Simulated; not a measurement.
# LaCuSeO (P4/nmm): a sound gap and some common mistakes, part 2 of 2

Aim: a reference run on LaCuSeO (P4/nmm), then inputs with one mistake each.

DFT, r2SCAN, plane waves, PAW; PAW set soft_1.

So far. Step 2 (The sound run: r2SCAN bands): The gap is direct, at Γ.

## Step 5: Faulty input 3

input.yaml

```yaml
crystal:
  lattice:
    - [7.6857428158, 0.0, 0.0]
    - [0.0, 7.6857428158, 0.0]
    - [0.0, 0.0, 16.6248653648]
  atoms:
    - { symbol: La, position: [0.5, 0.0, 0.1398] }
    - { symbol: La, position: [0.0, 0.5, 0.8602] }
    - { symbol: Cu, position: [0.5, 0.5, 0.5] }
    - { symbol: Cu, position: [0.0, 0.0, 0.5] }
    - { symbol: Se, position: [0.5, 0.0, 0.6698] }
    - { symbol: Se, position: [0.0, 0.5, 0.3302] }
    - { symbol: O, position: [0.5, 0.5, 0.0] }
    - { symbol: O, position: [0.0, 0.0, 0.0] }
kpoints:
  mp_grid: { grid: [2, 2, 2] }
hamiltonian:
  xc: r2scan
  pseudopotentials: { kind: paw, paw: { folder: soft_1 } }
scf:
  occupations: { method: fermi_dirac, width: 0.1 }
  n_extra_bands: 6
  max_iter: 50
output:
  eigenvalues: true
  forces: true
  stress: true
```

Command:

```console
$ dft run input.yaml --threads 3 --pin off --max-ram 92160MiB --backend cuda --events-out ev --progress --plain --runs-dir out --devices 1 --max-vram 13GiB
```

Numbers of over 12 decimals in the logs are rounded to 6 here.

Log:

```text
scf.n_extra_bands = 6 over 52 filled bands (N_el = 104.0): the run solves 58 bands
GPUs: using 1 of 1 available (devices: 1).
Engine: dft, x86_64-unknown-linux-gnu
Pseudopotentials: kind: paw
Pseudopotential: La, paw, valence charge 11, recommended cutoff 500 eV (meta_gga), soft_1/La.paw
Pseudopotential: Cu, paw, valence charge 19, recommended cutoff 500 eV (meta_gga), soft_1/Cu.paw
Pseudopotential: Se, paw, valence charge 16, recommended cutoff 500 eV (meta_gga), soft_1/Se.paw
Pseudopotential: O, paw, valence charge 6, recommended cutoff 500 eV (meta_gga), soft_1/O.paw
Functional definition: r2SCAN
  parameter k0 = 0.174
  parameter k1 = 0.065
  parameter a1 = 4.9479
  exchange = r2scan_x(k0 = k0, k1 = k1, a1 = a1)
  correlation = r2scan_c
device memory: the entry about to start is reckoned to put 6.4 GiB on a device that reports 51.9 GiB free (of which the cap on the GPU budget leaves the run 13.0 GiB)
GPU FFT provider: cuFFT
GPU libraries: cuBLAS 13.8.2, cuFFT 12.4.0, cuSOLVER 12.3.4
Crystal: 8 atoms, lattice volume = 982.041 Å³
Basis set: ecut = 500 eV, 24913 PW (Γ), exchange–correlation on 240×240×500 points (64 copies of the dense FFT grid, shifted against one another)
Bands: 58, of which v1, the nominal top of the filled ones, is band 52 counted from 1 (51 counted from 0)
Symmetry: 16 space group operations
Space group: P4/nmm (ITA 129), of the structure as read, at distance tolerance 9.9e-5 Å
k-points: 6 of 8
Non-local potential: La, projectors of the file, l = 0: 3, l = 1: 2, l = 2: 2, l = 3: 3
Non-local potential: Cu, projectors of the file, l = 0: 3, l = 1: 2, l = 2: 3, l = 3: 1
Non-local potential: Se, projectors of the file, l = 0: 2, l = 1: 2, l = 2: 3, l = 3: 1
Non-local potential: O, projectors of the file, l = 0: 2, l = 1: 2, l = 2: 1
PAW form: soft (Blöchl's): semilocal exchange-correlation on the pseudo side does not see the compensation charge
PAW frozen core: La, regenerated for the run's functional (the file was generated under x = pbe(κ = 0.804, μ = 0.219515), c = pbe(β = 0.066725))
PAW frozen core: Cu, regenerated for the run's functional (the file was generated under x = pbe(κ = 0.804, μ = 0.219515), c = pbe(β = 0.066725))
PAW frozen core: Se, regenerated for the run's functional (the file was generated under x = pbe(κ = 0.804, μ = 0.219515), c = pbe(β = 0.066725))
PAW frozen core: O, regenerated for the run's functional (the file was generated under x = pbe(κ = 0.804, μ = 0.219515), c = pbe(β = 0.066725))
PAW one-centre angular grid: La, 974 points (default); XC on 160 Gauss nodes
PAW one-centre angular grid: Cu, 590 points (default); XC on 160 Gauss nodes
PAW one-centre angular grid: Se, 590 points (default); XC on 160 Gauss nodes
PAW one-centre angular grid: O, 302 points (default); XC on 160 Gauss nodes
[...]
SCF iter   4: F=—  HF=-37864.477812 eV  |F-HF|=—  |Δ(HF+E_count)|=    4.23e0  Δρ=4.51e-2  dr2=5.38e1  dr2_τ=1.02e0  ethr=3.10e-3  ⟨swp⟩=10.7  Hψ=840  notcnv=0  defer=2
SCF iter   5: F=—  HF=-37860.458181 eV  |F-HF|=—  |Δ(HF+E_count)|=    4.02e0  Δρ=3.45e-2  dr2=4.21e1  dr2_τ=3.48e-1  ethr=3.10e-3  ⟨swp⟩=6.8  Hψ=758  notcnv=0  defer=4
SCF iter   6: F=—  HF=-37858.329545 eV  |F-HF|=—  |Δ(HF+E_count)|=    2.13e0  Δρ=5.80e-2  dr2=6.43e1  dr2_τ=1.71e0  ethr=3.10e-3  ⟨swp⟩=13.2  Hψ=1873  notcnv=0  defer=14
SCF iter   7: F=—  HF=-37859.279236 eV  |F-HF|=—  |Δ(HF+E_count)|=   9.50e-1  Δρ=2.77e-2  dr2=2.61e1  dr2_τ=5.38e-1  ethr=3.10e-3  ⟨swp⟩=6.8  Hψ=1271  notcnv=0
SCF iter   8: F=—  HF=-37859.662800 eV  |F-HF|=—  |Δ(HF+E_count)|=   3.84e-1  Δρ=2.12e-2  dr2=2.52e1  dr2_τ=1.02e-1  ethr=3.10e-3  ⟨swp⟩=11.0  Hψ=1167  notcnv=0  defer=11
SCF iter   9: F=—  HF=-37858.607125 eV  |F-HF|=—  |Δ(HF+E_count)|=    1.06e0  Δρ=2.16e-2  dr2=2.17e1  dr2_τ=1.89e-1  ethr=3.10e-3  ⟨swp⟩=7.0  Hψ=728  notcnv=0  defer=3
SCF iter  10: F=—  HF=-37858.784795 eV  |F-HF|=—  |Δ(HF+E_count)|=   1.78e-1  Δρ=2.76e-2  dr2=2.22e1  dr2_τ=4.01e-1  ethr=3.10e-3  ⟨swp⟩=2.5  Hψ=525  notcnv=1
[...]
SCF iter  41: F=-37856.246498 eV  HF=-37856.292687 eV  |F-HF|=4.62e-2  |Δ(HF+E_count)|=   1.94e-3  Δρ=1.45e-3  dr2=4.99e-2  dr2_τ=6.14e-4  ethr=1.28e-5  ⟨swp⟩=2.2  Hψ=432  notcnv=0
SCF iter  42: F=-37856.261097 eV  HF=-37856.291179 eV  |F-HF|=3.01e-2  |Δ(HF+E_count)|=   1.51e-3  Δρ=1.06e-3  dr2=3.18e-2  dr2_τ=2.21e-4  ethr=1.28e-5  ⟨swp⟩=2.0  Hψ=418  notcnv=0
SCF iter  43: F=-37856.256552 eV  HF=-37856.291362 eV  |F-HF|=3.48e-2  |Δ(HF+E_count)|=   1.83e-4  Δρ=1.12e-3  dr2=3.68e-2  dr2_τ=4.05e-4  ethr=1.28e-5  ⟨swp⟩=1.3  Hψ=386  notcnv=0
SCF iter  44: F=-37856.281346 eV  HF=-37856.290607 eV  |F-HF|=9.26e-3  |Δ(HF+E_count)|=   7.54e-4  Δρ=6.07e-4  dr2=1.02e-2  dr2_τ=1.45e-4  ethr=1.28e-5  ⟨swp⟩=2.8  Hψ=456  notcnv=0
SCF iter  45: F=-37856.254562 eV  HF=-37856.291027 eV  |F-HF|=3.65e-2  |Δ(HF+E_count)|=   4.20e-4  Δρ=1.30e-3  dr2=3.79e-2  dr2_τ=1.66e-4  ethr=9.85e-6  ⟨swp⟩=7.8  Hψ=699  notcnv=0  recentre
SCF iter  46: F=-37856.289123 eV  HF=-37856.289946 eV  |F-HF|=8.23e-4  |Δ(HF+E_count)|=   1.08e-3  Δρ=3.02e-4  dr2=1.12e-3  dr2_τ=3.09e-5  ethr=9.85e-6  ⟨swp⟩=1.3  Hψ=424  notcnv=0
SCF iter  47: F=-37856.290710 eV  HF=-37856.291557 eV  |F-HF|=8.47e-4  |Δ(HF+E_count)|=   1.61e-3  Δρ=2.54e-4  dr2=1.09e-3  dr2_τ=4.62e-5  ethr=1.08e-6  ⟨swp⟩=26.7  Hψ=2093  notcnv=2
SCF iter  48: F=-37856.290921 eV  HF=-37856.295057 eV  |F-HF|=4.14e-3  |Δ(HF+E_count)|=   3.50e-3  Δρ=4.71e-4  dr2=4.85e-3  dr2_τ=5.30e-5  ethr=1.05e-6  ⟨swp⟩=26.5  Hψ=3825  notcnv=0  recentre
SCF iter  49: F=-37856.292545 eV  HF=-37856.294973 eV  |F-HF|=2.43e-3  |Δ(HF+E_count)|=   8.33e-5  Δρ=4.63e-4  dr2=2.88e-3  dr2_τ=5.91e-5  ethr=1.05e-6  ⟨swp⟩=7.3  Hψ=1664  notcnv=0
SCF iter  50: F=-37856.294001 eV  HF=-37856.294832 eV  |F-HF|=8.31e-4  |Δ(HF+E_count)|=   1.41e-4  Δρ=3.28e-4  dr2=1.08e-3  dr2_τ=2.87e-5  ethr=1.05e-6  ⟨swp⟩=9.7  Hψ=1720  notcnv=0
Error: did not converge after 50 iterations: dr2 = 1.08e-3 (threshold 1.00e-7), under the density mixer `msr1`, which `scf.mixing.algorithm: auto` chose by the deck's other keys (type `scf.mixing.algorithm: msr1` to keep it); the highest band holds charge, and too few bands can keep an SCF from converging: raise `scf.n_extra_bands` (try 64 bands in all); raise `scf.max_iter`, which need not help a stalled SCF, or adj [...]
```

Wall time 18 s (1 × NVIDIA H100 80GB HBM3 (shared by 6 runs) with 3 threads of AMD EPYC 7R13 (Zen 3), shared host); peak memory 1.2 GiB.

**Question.** What is the fault?

Residual by cycle:

cycle, log10 residual and a bar from the least value:
```
        1        2.0 ##############################
        5        1.6 ############################
       10        1.3 ##########################
       14        1.9 #############################
       19        0.5 #####################
       23        0.3 ####################
       28       -1.6 ########
       32       -1.9 #######
       37       -1.6 #########
       41       -1.3 ##########
       46       -3.0 
       50       -3.0
```

No converged result was reached; the numbers in the log don't describe the system.

After 50 cycles the residual stands at 0.0011, still falling. The cap of 50 cycles in the input ended the loop.

The program's message: “Error: did not converge after 50 iterations: dr2 = 1.08e-3 (threshold 1.00e-7), under the density mixer `msr1`, which `scf.mixing.algorithm: auto` chose by the deck's other keys (type `scf.mixing.algo …”

The fault: lattice typed in bohr. The numbers were read as ångström, so the cell is 1.89 times too long in every direction and the atoms are nearly free.

## Step 6: Faulty input 4

input.yaml, as its differences from that of step 5:

```diff
@@ -2,5 +2,5 @@
   lattice:
-    - [7.6857428158, 0.0, 0.0]
-    - [0.0, 7.6857428158, 0.0]
-    - [0.0, 0.0, 16.6248653648]
+    - [4.06712, 0.0, 0.0]
+    - [0.0, 4.06712, 0.0]
+    - [0.0, 0.0, 8.7975]
   atoms:
@@ -15,3 +15,3 @@
 kpoints:
-  mp_grid: { grid: [2, 2, 2] }
+  mp_grid: { grid: [3, 3, 3] }
 hamiltonian:
@@ -20,5 +20,4 @@
 scf:
-  occupations: { method: fermi_dirac, width: 0.1 }
+  occupations: { method: fermi_dirac, width: 0.02 }
   n_extra_bands: 6
-  max_iter: 50
 output:
```

Log:

```text
[...]
GPUs: using 1 of 1 available (devices: 1).
[...]
GPU FFT provider: cuFFT
GPU libraries: cuBLAS 13.8.2, cuFFT 12.4.0, cuSOLVER 12.3.4
Crystal: 8 atoms, lattice volume = 145.524 Å³
Basis set: ecut = 500 eV, 3729 PW (Γ), exchange–correlation on 120×120×288 points (64 copies of the dense FFT grid, shifted against one another)
Bands: 58, of which v1, the nominal top of the filled ones, is band 52 counted from 1 (51 counted from 0)
Symmetry: 16 space group operations
[...]
k-points: 6 of 27
[...]
GPU buffer pool allocated for 64800 grid points (all kernels)
[...]
SCF iter   1: F=—  HF=-37898.234371 eV  |F-HF|=—  |Δ(HF+E_count)|=         —  Δρ=4.87e-2  dr2=3.63e0  dr2_τ=6.33e-2  ethr=3.10e-3  ⟨swp⟩=7.3  Hψ=1350  notcnv=0
[...]
SCF iter  12: F=-37898.149316 eV  HF=-37898.149316 eV  |F-HF|=1.88e-9  |Δ(HF+E_count)|=   1.67e-8  Δρ=1.71e-6  dr2=3.63e-9  dr2_τ=4.50e-10  ethr=5.22e-11  ⟨swp⟩=4.2  Hψ=1318  notcnv=0
SCF 1 converged in 12 iterations: F = -37898.149316 eV  dr2 = 3.63e-9
[...]
SCF converged after 12 iterations
Free energy (F): -37898.149316 eV
[...]
Internal energy: -37898.149316 eV  (E = F + TS)
E sigma→0 (E₀):  -37898.149316 eV
Fermi energy:    12.560777 eV
[...]
--- Forces (eV/Å), atoms counted from 1 ---
  atom   1  La     0.00000000     0.00000000     0.07992572
  atom   2  La     0.00000000     0.00000000    -0.07992572
  atom   3  Cu     0.00000000     0.00000000    -0.00000000
  atom   4  Cu     0.00000000     0.00000000     0.00000000
  atom   5  Se     0.00000000     0.00000000    -0.10932634
  atom   6  Se     0.00000000     0.00000000     0.10932634
  atom   7  O      0.00000000     0.00000000     0.00000000
  atom   8  O      0.00000000     0.00000000     0.00000000
  max |Σ_I F_I| component: 1.39e-17 eV/Å
--- Stress (GPa, compression-positive) ---
       -0.399318       0.000000       0.000000
        0.000000      -0.399318       0.000000
        0.000000       0.000000      -0.302679
  P = ⅓ Tr σ = -0.3671 GPa (-3.671 kbar)
--- Band table (eV; the first three rows and the last of 6) ---
  k-point 0: bands = [... 48 lower, 10.2871, 11.0822, 11.6073, 11.6073, 13.5011, 13.6512, 14.0466, 14.1691, ... 2 higher]
  k-point 1: bands = [... 48 lower, 10.2871, 10.7537, 11.5294, 11.5294, 13.5670, 14.0278, 14.0283, 14.1280, ... 2 higher]
  k-point 2: bands = [... 48 lower, 10.6573, 10.7664, 10.8434, 11.2322, 14.0370, 14.1967, 14.4074, 14.6696, ... 2 higher]
  k-point 5: bands = [... 48 lower, 10.1834, 10.3377, 10.4387, 10.7409, 14.1441, 14.3719, 14.8444, 14.9305, ... 2 higher]
```

It took 8.8 s on 1 × NVIDIA H100 80GB HBM3 (shared by 6 runs) with 3 threads; peak memory 0.99 GiB; 5 s of CPU time.

It printed:

```
Fermi energy     : 12.56 eV
pressure         : -0.3671 GPa
gap              : 1.894 eV
least direct gap : 1.894 eV
```

Q: What is the fault?

The run ended normally, though the input holds a fault or crude settings.

The fault: gap read off a coarse mesh, no band path. The gap is then the least over a few points, which may miss the edges; the density is rough too. The gap by band count reads 1.89 eV against 1.89 eV.

## Step 7: What came out

```json
{
  "sound run": "gap 1.89 eV",
  "gap read at the zone centre alone": "converged, gap 1.80 eV",
  "cutoff far too low": "converged, gap -2.62 eV",
  "lattice typed in bohr": "not converged",
  "gap read off a coarse mesh, no band path": "converged, gap 1.89 eV"
}
```

**Reading.** 3 of the 4 faulty inputs ran to the end and printed a gap: a normal exit is no proof of a sound input, and warnings, forces and pressure in the log are worth a look. One did no harm to the gap here: gap read off a coarse mesh, no band path.

[Paths, hosts, dates, memory and timing lines, banners, echoed tables and standing remarks are left out of the program output.]

[Logs are printed without paths, hosts, clocks, repeated set-up lines and the standing remarks that a program may print on its own settings, such as how far it seeks lower states.]

[Runs of the session that timed out or met a known fault of the program may be left out.]

[Cells called generated may have been cut or substituted from an entry of the Crystallography Open Database or the Materials Project.]

[Hosts, paths, dates, database ids (printed as entryN), source tags and the programs' standing remarks are cut or masked in the printed files.]
